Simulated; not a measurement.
## CsPbCl3 (Pm-3m): G0W0 against the exchange fraction of its start

How do the start's gap and the G0W0 gap of CsPbCl3 (Pm-3m) follow the exact-exchange fraction?

Method: G0W0 on a series of starts, plane waves, PAW.

## 1. The starting structure

It takes space group Pm-3m (No. 221, cubic). Conventional cell: a = 5.605 Å, b = 5.605 Å, c = 5.605 Å, α = 90.00°, β = 90.00°, γ = 90.00°. Nearest to Cs lie 12 Cl at 3.96 Å. Pb has 6 Cl at 2.80 Å nearest. Nearest to Cl lie 2 Pb at 2.80 Å and 4 Cs at 3.96 Å. Farther neighbours and most contacts between anions are not listed.

Structure file:

```cif
data_structure
_symmetry_space_group_name_H-M 'P 1'
_symmetry_Int_Tables_number 1
_cell_length_a 5.6050
_cell_length_b 5.6050
_cell_length_c 5.6050
_cell_angle_alpha 90.000
_cell_angle_beta 90.000
_cell_angle_gamma 90.000
_cell_volume 176.09
loop_
_atom_site_label
_atom_site_type_symbol
_atom_site_fract_x
_atom_site_fract_y
_atom_site_fract_z
_atom_site_occupancy
Cs1 Cs 0.00000 0.00000 0.00000 1
Pb2 Pb 0.50000 0.50000 0.50000 1
Cl3 Cl 0.50000 0.50000 0.00000 1
Cl4 Cl 0.00000 0.50000 0.50000 1
Cl5 Cl 0.50000 0.00000 0.50000 1
```

The cell and positions come from the Crystallography Open Database and are kept as given unless a step says otherwise. Spin-orbit coupling is left out unless a step names it. The default PAW set here is soft_2. Its files were made with PBE.

## 2. Start PBE

G0W0 replaces the xc potential by the self-energy, built once from these orbitals. Only a window of levels is corrected, while the sums run over the empty bands that the input names.

This step: G0W0 on PBE, plane waves, PAW.

Contents of input.yaml:

```yaml
crystal:
  lattice:
    - [5.605, 0.0, 0.0]
    - [0.0, 5.605, 0.0]
    - [0.0, 0.0, 5.605]
  atoms:
    - { symbol: Cs, position: [0.0, 0.0, 0.0] }
    - { symbol: Pb, position: [0.5, 0.5, 0.5] }
    - { symbol: Cl, position: [0.5, 0.5, 0.0] }
    - { symbol: Cl, position: [0.0, 0.5, 0.5] }
    - { symbol: Cl, position: [0.5, 0.0, 0.5] }
kpoints:
  mp_grid: { grid: [4, 4, 4] }
hamiltonian:
  xc: pbe
scf:
  occupations: { method: fixed }
gw:
  n_empty_bands: 734
  ecut_chi: 150.0
  qp_bands: [v2, c2]
  qp_kpoints: band_edges
  screening: { model: contour_deformation }
```

Command:

```bash
$ dft run input.yaml --threads 3 --pin off --max-ram 92160MiB --backend cuda --events-out ev --progress --plain --runs-dir out --devices 1 --max-vram 13GiB
```

Numbers of over 12 decimals in the logs are rounded to 6 here.

The program printed:

```text
GPUs: using 1 of 1 available (devices: 1).
Engine: dft, x86_64-unknown-linux-gnu
Pseudopotentials: kind: paw
Pseudopotential: Cs, paw, valence charge 9, recommended cutoff 420 eV (normal), Cs.paw
Pseudopotential: Pb, paw, valence charge 14, recommended cutoff 420 eV (normal), Pb.paw
Pseudopotential: Cl, paw, valence charge 7, recommended cutoff 420 eV (normal), Cl.paw
Functional definition: PBE
  parameter kappa = 0.804
  parameter beta = 0.066725
  exchange = pbe_x(kappa = kappa, mu = beta*pi^2/3)
  correlation = pbe_c(beta = beta)
device memory: the entry about to start is reckoned to put 1.1 GiB on a device that reports 57.0 GiB free (of which the cap on the GPU budget leaves the run 13.0 GiB)
GPU FFT provider: cuFFT
GPU libraries: cuBLAS 13.8.2, cuFFT 12.4.0, cuSOLVER 12.3.4
Crystal: 5 atoms, lattice volume = 176.087 Å³
Basis set: ecut = 420 eV, 3407 PW (Γ)
Bands: 27, of which v1, the nominal top of the filled ones, is band 22 counted from 1 (21 counted from 0)
Symmetry: 48 space group operations
Space group: Pm-3m (ITA 221), of the structure as read, at distance tolerance 5.6e-5 Å
k-points: 10 of 64
Non-local potential: Cs, projectors of the file, l = 0: 3, l = 1: 2, l = 2: 2, l = 3: 2
Non-local potential: Pb, projectors of the file, l = 0: 2, l = 1: 2, l = 2: 2, l = 3: 2
Non-local potential: Cl, projectors of the file, l = 0: 2, l = 1: 2, l = 2: 2
PAW form: soft (Blöchl's): semilocal exchange-correlation on the pseudo side does not see the compensation charge
PAW one-centre angular grid: Cs, 194 points (default); XC on 64 Gauss nodes
PAW one-centre angular grid: Pb, 590 points (default); XC on 64 Gauss nodes
PAW one-centre angular grid: Cl, 110 points (default); XC on 64 Gauss nodes
Initial density: superposition of atomic densities (neutral atoms: chi_scale 0, normalization atom), corrected by the library's trained network
Initial wavefunctions: pseudopotential atomic-orbital guess
GPU buffer pool allocated for 64000 grid points (all kernels)
GPU transforms: local potential and band sums: pruned to the plane-wave sphere, on 40×40×40
Functional: x = pbe(κ = 0.804, μ = 0.219515), c = pbe(β = 0.066725)
SCF iter   1: F=—  HF=-20823.255651 eV  |F-HF|=—  |Δ(HF+E_count)|=         —  Δρ=4.97e-4  dr2=5.52e-4  ethr=1.77e-3  ⟨swp⟩=4.7  Hψ=1124  notcnv=0  defer=24
preconditioner: auto → Resta (q_TF=auto, 2.165 Å⁻¹)  ε∞=2.9  [insulator: Δε(μ)=1.936 eV  Ē_g=13.257 eV  n_scr=26 (ndim 8)  ℏωp=18.1 eV  f_vac=0.062  ε∞_Penn≈2.9]
SCF iter   2: F=—  HF=-20823.254605 eV  |F-HF|=—  |Δ(HF+E_count)|=   1.05e-3  Δρ=2.56e-4  dr2=1.32e-4  ethr=1.25e-6  ⟨swp⟩=2.8  Hψ=688  notcnv=0  defer=29
SCF iter   3: F=—  HF=-20823.254631 eV  |F-HF|=—  |Δ(HF+E_count)|=   2.59e-5  Δρ=8.87e-5  dr2=9.47e-6  ethr=2.99e-7  ⟨swp⟩=2.0  Hψ=479  notcnv=0  defer=29
SCF iter   4: F=—  HF=-20823.254645 eV  |F-HF|=—  |Δ(HF+E_count)|=   1.41e-5  Δρ=3.14e-5  dr2=1.50e-6  ethr=2.15e-8  ⟨swp⟩=2.5  Hψ=443  notcnv=0  defer=24
iter 5 did not close the SCF: its close was put off for the readings that it lacked (scf_convergence_deferred on its scf_iter line)
SCF iter   5: F=-20823.254648 eV  HF=-20823.254648 eV  |F-HF|=5.55e-8  |Δ(HF+E_count)|=   3.05e-6  Δρ=5.16e-6  dr2=4.10e-8  ethr=3.42e-9  ⟨swp⟩=2.2  Hψ=449  notcnv=0  defer=25
SCF iter   6: F=-20823.254648 eV  HF=-20823.254648 eV  |F-HF|=7.53e-10  |Δ(HF+E_count)|=   7.23e-8  Δρ=6.17e-7  dr2=1.23e-9  ethr=9.31e-11  ⟨swp⟩=8.7  Hψ=1335  notcnv=0
SCF 1 converged in 6 iterations: F = -20823.254648 eV  dr2 = 1.23e-9
[...]
device memory: the entry about to start is reckoned to put 1.2 GiB (of the 1.3 GiB reckoned in all, the device holds 0.1 GiB already) on a device that reports 56.9 GiB free (of which the cap on the GPU budget leaves the run 12.9 GiB)
NSCF: frozen V_eff on 10 k-points, pencils in batches of 32, up to order 108
[...]
device memory: the entry about to start is reckoned to put 6.4 GiB on a device that reports 56.7 GiB free (of which the cap on the GPU budget leaves the run 13.0 GiB)
NSCF: frozen V_eff on 10 k-points
G₀W₀ screening: q 1/10
[... further progress lines ...]
SCF converged after 6 iterations
Free energy (F): -20823.254648 eV
Harris-Foulkes:  -20823.254648 eV  (|F-HF|=7.53e-10)
Internal energy: -20823.254648 eV  (E = F + TS)
E sigma→0 (E₀):  -20823.254648 eV
Fermi energy:    4.122120 eV
--- Per-component energies (eV) ---
  E_band       = -234.020814
  E_kinetic    = 913.644724
  E_local      = -2668.271888  (includes V_loc(G=0)·N_el)
  E_nonlocal   = 465.775363
  E_hartree    = 1011.037087
  E_xc         = -718.582255
  E_vxc        = -627.253690  (∫ρ·V_xc dr)
  E_paw        = -17446.658693  (= ΣΔE_a)
  E_vpaw       = -339.988961  (= ΣTr[D̂ρ^β])
  E_aug_tail   = 0.000317  (compensation charges beyond the density's cutoff)
  E_ewald      = -2380.199303
  E_smearing   = -0.000000  (= −TS)
  E_closure    = 0.000000  (closes the sum)
  Σ components = -20823.254648   (vs F -20823.254648, Δ=0.00e0)
--- Band table (eV; the first three rows and the last of 10) ---
  k-point 0: bands = [... 18 lower, 1.4707, 1.5782, 1.5782, 1.5782, 7.4574, 8.3927, 8.3927, 9.3016, ... 1 higher]
  k-point 1: bands = [... 18 lower, 1.4216, 1.5234, 1.5234, 1.6772, 7.9622, 8.7426, 8.7971, 8.9438, ... 1 higher]
  k-point 2: bands = [... 18 lower, 1.3729, 1.4678, 1.4678, 2.4264, 7.1389, 8.7953, 9.3025, 9.4428, ... 1 higher]
  k-point 9: bands = [... 18 lower, 1.8981, 1.8981, 1.8981, 4.1221, 6.0485, 6.0485, 6.0485, 9.2141, ... 1 higher]
--- G₀W₀: contour deformation, 7 samples at zero and on the imaginary axis and 2 off it, 64 q-points, 734 empty bands' worth ---
  eigenvalues of the whole cell's RPA ε∞ on this k-mesh (on a slab, of 1 + 4πα/V) = 4.3456, 4.3456, 4.3456; static W/v taken at q = 0 is 0.230119
  bands read: the sum over 756 bands ends inside a degenerate multiplet in 4 slots, whose members it reads at an even weight; the widest, k=0: bands 756 to 758 (counted from 1) at 1/3 each
  gw.qp_kpoints: band_edges: 3 of 10 stored k-points solved, in 1 pass; an edge of the gap read off the rows below is read off those points alone
    valence top: of the k-points left out ik 5 came nearest to being solved in a further pass, in band 22 (counted from 1, as in the quasiparticle table): it holds the edge there only if its correction is more favourable than any solved in that band by at least 0.820 eV; those differ by 0.488 eV
    conduction bottom: of the k-points left out ik 7 came nearest to being solved in a further pass, in band 23 (counted from 1, as in the quasiparticle table): it holds the edge there only if its correction is more favourable than any solved in that band by at least 0.439 eV; those differ by 0.141 eV
    ik  band        ε_KS         Σx   Σc(E_QP)       V_xc       Z   E_QP_lin       E_QP  E_QP is
     0    21      1.5782   -20.6410     3.0625   -16.2537  0.7377     0.1995     0.2535  root
     0    22      1.5782   -20.6410     3.0625   -16.2537  0.7377     0.1995     0.2535  root
     0    23      7.4574    -3.7535    -3.3528    -7.3996  0.8307     7.7521     7.7507  root
     0    24      8.3927    -3.4999    -3.3166    -7.2780  0.8305     8.8578     8.8541  root
     8    21      1.8931   -20.8856     3.0332   -16.5123  0.7410     0.4993     0.5530  root
     8    22      3.5042   -20.1007     1.0870   -18.1189  0.7717     2.5940     2.6095  root
     8    23      6.3381    -8.3842    -3.4124   -12.2310  0.8004     6.7758     6.7726  root
     8    24      6.3381    -8.3842    -3.4124   -12.2310  0.8004     6.7758     6.7726  root
     9    21      1.8981   -20.9020     3.0326   -16.5297  0.7410     0.5049     0.5585  root
     9    22      4.1221   -20.3994     0.8153   -18.7474  0.7758     3.2733     3.2855  root
     9    23      6.0485    -7.8986    -3.3724   -11.6788  0.8044     6.4591     6.4563  root
     9    24      6.0485    -7.8986    -3.3724   -11.6788  0.8044     6.4591     6.4563  root
```

Elapsed: 24 s, on 1 × NVIDIA H100 80GB HBM3 (shared by 6 runs) with 3 threads of AMD EPYC 7R13 (Zen 3), shared host; peak memory 2.6 GiB.

The column dr2 measures how far the density is from self-consistency, as an energy; F and HF (Harris–Foulkes) agree once it is small.

This step gave:

```yaml
bands_summed: 756
rpa_eps_infinity_on_this_mesh_eigenvalues: 4.346, 4.346, 4.346
plane_waves_in_the_screening_matrix: 739
q_points_in_the_mesh: 64
g0w0_gap_on_the_mesh: 3.171 eV
k_of_the_valence_top: -0.5, -0.5, -0.5
k_of_the_conduction_bottom: -0.5, -0.5, -0.5
starting_gap_on_the_mesh: 1.926 eV
z_at_the_valence_top: 0.7758
z_at_the_conduction_bottom: 0.8044
least_direct_g0w0_gap_on_the_computed_points: 3.171 eV
```

The gap on the mesh goes from 1.93 eV to 3.17 eV, a correction of +1.24 eV. Between the two edge states, bare exchange in place of the xc potential would open the gap by 5.43 eV, and correlation takes back 4.19 eV.

## 3. Start PBE with 5 % screened exact exchange

The share of exact exchange in the start is moved, to follow start and result together. These starts are built on PBE, whatever the semilocal base run was.

This step: G0W0 on PBE, screened, (fraction 0.05, omega 0.2078 1/A), plane waves, PAW.

Edit input.yaml of step 2 so:

```diff
@@ -14,3 +14,6 @@
 hamiltonian:
-  xc: pbe
+  xc:
+    exchange: pbe
+    correlation: pbe
+    exx: { coeff: 0.05, omega: 0.2078 }
 scf:
```

The program printed:

```text
GPUs: using 1 of 1 available (devices: 1).
[...]
davidson cushion auto → on  (no smearing: the cushion is to keep the highest requested band from converging to the state above it; pin scf.eigensolver.cushion to override)
[...]
GPU FFT provider: cuFFT
GPU libraries: cuBLAS 13.8.2, cuFFT 12.4.0, cuSOLVER 12.3.4
Crystal: 5 atoms, lattice volume = 176.087 Å³
Basis set: ecut = 420 eV, 3407 PW (Γ)
Bands: 27, of which v1, the nominal top of the filled ones, is band 22 counted from 1 (21 counted from 0)
Symmetry: 48 space group operations
[...]
k-points: 10 of 64
[...]
GPU buffer pool allocated for 64000 grid points (all kernels)
[...]
SCF iter   1: F=—  HF=-20823.251656 eV  |F-HF|=—  |Δ(HF+E_count)|=         —  Δρ=4.16e-4  dr2=4.01e-4  ethr=1.77e-3  ⟨swp⟩=14.4  Hψ=1311  notcnv=0
[...]
0    21      1.3857   -20.6464     2.9579   -16.4550  0.7457     0.1108     0.1523  root
     0    22      1.3857   -20.6464     2.9579   -16.4550  0.7457     0.1108     0.1523  root
     0    23      7.5189    -3.7316    -3.3124    -7.3213  0.8360     7.7973     7.7962  root
     0    24      8.4571    -3.4644    -3.2685    -7.1718  0.8360     8.8989     8.8959  root
     8    21      1.7021   -20.8858     2.9310   -16.7056  0.7485     0.4123     0.4529  root
     8    22      3.4105   -20.0971     1.0343   -18.2114  0.7789     2.5466     2.5592  root
     8    23      6.3904    -8.3223    -3.3834   -12.1323  0.8064     6.8199     6.8170  root
     8    24      6.3904    -8.3223    -3.3834   -12.1323  0.8064     6.8199     6.8170  root
     9    21      1.7071   -20.9015     2.9305   -16.7224  0.7485     0.4180     0.4585  root
     9    22      4.0427   -20.3949     0.7720   -18.8217  0.7829     3.2313     3.2414  root
     9    23      6.0986    -7.8483    -3.3431   -11.5921  0.8103     6.5018     6.4993  root
     9    24      6.0986    -7.8483    -3.3431   -11.5921  0.8103     6.5018     6.4993  root
[key lines of the parts left out:]
Free energy (F): -20825.381857 eV
Fermi energy:    4.042664 eV
```

Run time: 59 s. Hardware: 1 × NVIDIA H100 80GB HBM3 (shared by 6 runs) with 3 threads; peak memory 2.8 GiB; 76 s of CPU time.

This step gave:

```yaml
bands_summed: 756
rpa_eps_infinity_on_this_mesh_eigenvalues: 4.123, 4.123, 4.123
plane_waves_in_the_screening_matrix: 739
q_points_in_the_mesh: 64
g0w0_gap_on_the_mesh: 3.258 eV
k_of_the_valence_top: -0.5, -0.5, -0.5
k_of_the_conduction_bottom: -0.5, -0.5, -0.5
starting_gap_on_the_mesh: 2.056 eV
z_at_the_valence_top: 0.7829
z_at_the_conduction_bottom: 0.8103
least_direct_g0w0_gap_on_the_computed_points: 3.258 eV
```

Against the run with 4×4×4 mesh, 734 empty bands, screening to 150 eV on PBE, the gap moves by +0.09 eV, while the start moved by +0.13 eV.

## 4. Start PBE with 20 % screened exact exchange

This step: G0W0 on PBE, screened, (fraction 0.2, omega 0.2078 1/A), plane waves, PAW.

Edit input.yaml of step 3 so:

```diff
@@ -17,3 +17,3 @@
     correlation: pbe
-    exx: { coeff: 0.05, omega: 0.2078 }
+    exx: { coeff: 0.2, omega: 0.2078 }
 scf:
```

The program printed:

```text
GPUs: using 1 of 1 available (devices: 1).
[...]
GPU FFT provider: cuFFT
GPU libraries: cuBLAS 13.8.2, cuFFT 12.4.0, cuSOLVER 12.3.4
Crystal: 5 atoms, lattice volume = 176.087 Å³
Basis set: ecut = 420 eV, 3407 PW (Γ)
Bands: 27, of which v1, the nominal top of the filled ones, is band 22 counted from 1 (21 counted from 0)
Symmetry: 48 space group operations
[...]
k-points: 10 of 64
[...]
8    23      6.5565    -8.1439    -3.2938   -11.8306  0.8231     6.9513     6.9494  root
     8    24      6.5565    -8.1439    -3.2938   -11.8306  0.8231     6.9513     6.9494  root
     9    21      1.1262   -20.8995     2.6540   -17.3088  0.7700     0.1731     0.1896  root
     9    22      3.7981   -20.3801     0.6518   -19.0462  0.8022     3.1105     3.1161  root
     9    23      6.2579    -7.6990    -3.2537   -11.3231  0.8266     6.6300     6.6283  root
     9    24      6.2579    -7.6990    -3.2537   -11.3231  0.8266     6.6300     6.6283  root
[key lines of the parts left out:]
Free energy (F): -20831.804312 eV
Fermi energy:    3.798104 eV
```

The job ended after 65 s (1 × NVIDIA H100 80GB HBM3 (shared by 6 runs) with 3 threads; peak memory 2.8 GiB; 85 s of CPU time).

Numbers from this step:

| Quantity | Value |
| --- | --- |
| bands summed | 756 |
| RPA ε∞ on this mesh (eigenvalues) | 3.590, 3.590, 3.590 |
| plane waves in the screening matrix | 739 |
| G0W0 gap on the mesh | 3.512 eV |
| k of the valence top | -0.5, -0.5, -0.5 |
| k of the conduction bottom | -0.5, -0.5, -0.5 |
| starting gap on the mesh | 2.460 eV |
| least direct G0W0 gap on the computed points | 3.512 eV |

Against the run with 4×4×4 mesh, 734 empty bands, screening to 150 eV on PBE with 5 % screened exact exchange, the gap moves by +0.25 eV, while the start moved by +0.40 eV.

## 5. Start PBE with 35 % screened exact exchange

This step: G0W0 on PBE, screened, (fraction 0.35, omega 0.2078 1/A), plane waves, PAW.

Edit input.yaml of step 4 so:

```diff
@@ -17,3 +17,3 @@
     correlation: pbe
-    exx: { coeff: 0.2, omega: 0.2078 }
+    exx: { coeff: 0.35, omega: 0.2078 }
 scf:
```

The program printed:

```text
GPUs: using 1 of 1 available (devices: 1).
[...]
GPU FFT provider: cuFFT
GPU libraries: cuBLAS 13.8.2, cuFFT 12.4.0, cuSOLVER 12.3.4
Crystal: 5 atoms, lattice volume = 176.087 Å³
Basis set: ecut = 420 eV, 3407 PW (Γ)
Bands: 27, of which v1, the nominal top of the filled ones, is band 22 counted from 1 (21 counted from 0)
Symmetry: 48 space group operations
[...]
k-points: 10 of 64
[...]
8    23      6.7351    -7.9742    -3.2030   -11.5218  0.8379     7.0809     7.0797  root
     8    24      6.7351    -7.9742    -3.2030   -11.5218  0.8379     7.0809     7.0797  root
     9    21      0.5348   -20.8965     2.4139   -17.9058  0.7892    -0.0468    -0.0419  root
     9    22      3.5455   -20.3621     0.5444   -19.2728  0.8194     2.9978     3.0006  root
     9    23      6.4296    -7.5521    -3.1639   -11.0427  0.8410     6.7574     6.7564  root
     9    24      6.4296    -7.5521    -3.1639   -11.0427  0.8410     6.7574     6.7564  root
[key lines of the parts left out:]
Free energy (F): -20838.284764 eV
Fermi energy:    3.545526 eV
```

Elapsed: 75 s, on 1 × NVIDIA H100 80GB HBM3 (shared by 6 runs) with 3 threads; peak memory 2.8 GiB.

Numbers from this step:

| Quantity | Value |
| --- | --- |
| bands summed | 756 |
| RPA ε∞ on this mesh (eigenvalues) | 3.199, 3.199, 3.199 |
| plane waves in the screening matrix | 739 |
| G0W0 gap on the mesh | 3.756 eV |
| k of the valence top | -0.5, -0.5, -0.5 |
| k of the conduction bottom | -0.5, -0.5, -0.5 |
| starting gap on the mesh | 2.884 eV |
| least direct G0W0 gap on the computed points | 3.756 eV |

Against the run with 4×4×4 mesh, 734 empty bands, screening to 150 eV on PBE with 20 % screened exact exchange, the gap moves by +0.24 eV, while the start moved by +0.42 eV.

[end of part 1 of 2]

[Paths, hosts, dates, memory and timing lines, banners, echoed tables and standing remarks are left out of the program output.]

[Logs are printed without paths, hosts, clocks, repeated set-up lines and the standing remarks that a program may print on its own settings, such as how far it seeks lower states.]

[Runs of the session that timed out or met a known fault of the program may be left out.]

[Cells called generated may have been cut or substituted from an entry of the Crystallography Open Database or the Materials Project.]

[Hosts, paths, dates, database ids (printed as entryN), source tags and the programs' standing remarks are cut or masked in the printed files.]
